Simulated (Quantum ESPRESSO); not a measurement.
```xyz
3
Lattice="-2.511 0.000 2.511 0.000 2.511 2.511 -2.511 2.511 0.000" Properties=species:S:1:pos:R:3 pbc="T T T" subject="HfO2 (Fm-3m): zone-centre phonons" method="DFT PBEsol, scalar-relativistic, plane waves, PseudoDojo norm-conserving pseudopotentials" program="Quantum ESPRESSO 7.5" settings_of_one_run="cutoff 92 Ry, 8×8×8 k-mesh, fixed occupations, response threshold 1.00e-18, field response on, q point (0, 0, 0)" notes="These are harmonic frequencies at zero temperature: anharmonic shifts and linewidths and thermal expansion are left out. Spin-orbit coupling is left out, which can matter for the heavy elements here." space_group_after_relaxation="Fm-3m" volume_per_atom="10.6 Å³" gap_on_the_k_mesh="3.78 eV" highest_optical_zone_centre_mode_no_lo_to_term="585.7 cm⁻¹" lowest_optical_zone_centre_mode="236.9 cm⁻¹" highest_mode_moved_by_the_lo_to_term="624.3 cm⁻¹" mean_high_frequency_dielectric_constant="5.23" largest_born_charge_in_size_third_of_the_trace="5.52 e" mean_static_dielectric_constant="36.3" imaginary_optical_modes_at_the_zone_centre_no_q_mesh_in_this_session="none"
Hf    0.000    0.000    0.000
O    -3.766    3.766    3.766
O    -1.255    1.255    1.255
```

Wall times in the study that this comes from, which may hold more runs than are used here (PBEsol, HfO2, 3 atoms), on shared hosts:

| program | run | k-mesh | cutoff | hardware | runs | wall time |
| --- | --- | --- | --- | --- | --- | --- |
| Quantum ESPRESSO's pw.x | SCF | 6×6×6 | 92 Ry | 4 MPI ranks of Arm Neoverse V2 | 1 | 5.4 s |
| Quantum ESPRESSO's pw.x | cell relaxation | 8×8×8 | 110 Ry | 4 MPI ranks of Arm Neoverse V2 | 1 | 64 s |
| Quantum ESPRESSO's pw.x | SCF | 8×8×8 | 92 Ry | 4 MPI ranks of Arm Neoverse V2 | 7 | 13 s to 2 min each |
| Quantum ESPRESSO's ph.x | phonons by linear response | 8×8×8 | 92 Ry | 4 MPI ranks of Arm Neoverse V2 | 5 | 3.9 to 4.4 min each |
| Quantum ESPRESSO's dynmat.x | zone-centre modes, IR and Raman | 8×8×8 | 92 Ry | 1 thread of Arm Neoverse V2 | 2 | 0.45 s each |

Each time is that of one step. Some steps read the files of earlier runs, which need not all be listed here.

[Host names and launcher messages were left out of these logs when they were recorded.]

[Logs are printed without paths, hosts, clocks, repeated set-up lines and the standing remarks that a program may print on its own settings, such as how far it seeks lower states.]

[Hosts, paths, dates, database ids (printed as entryN), source tags and the programs' standing remarks are cut or masked in the printed files.]
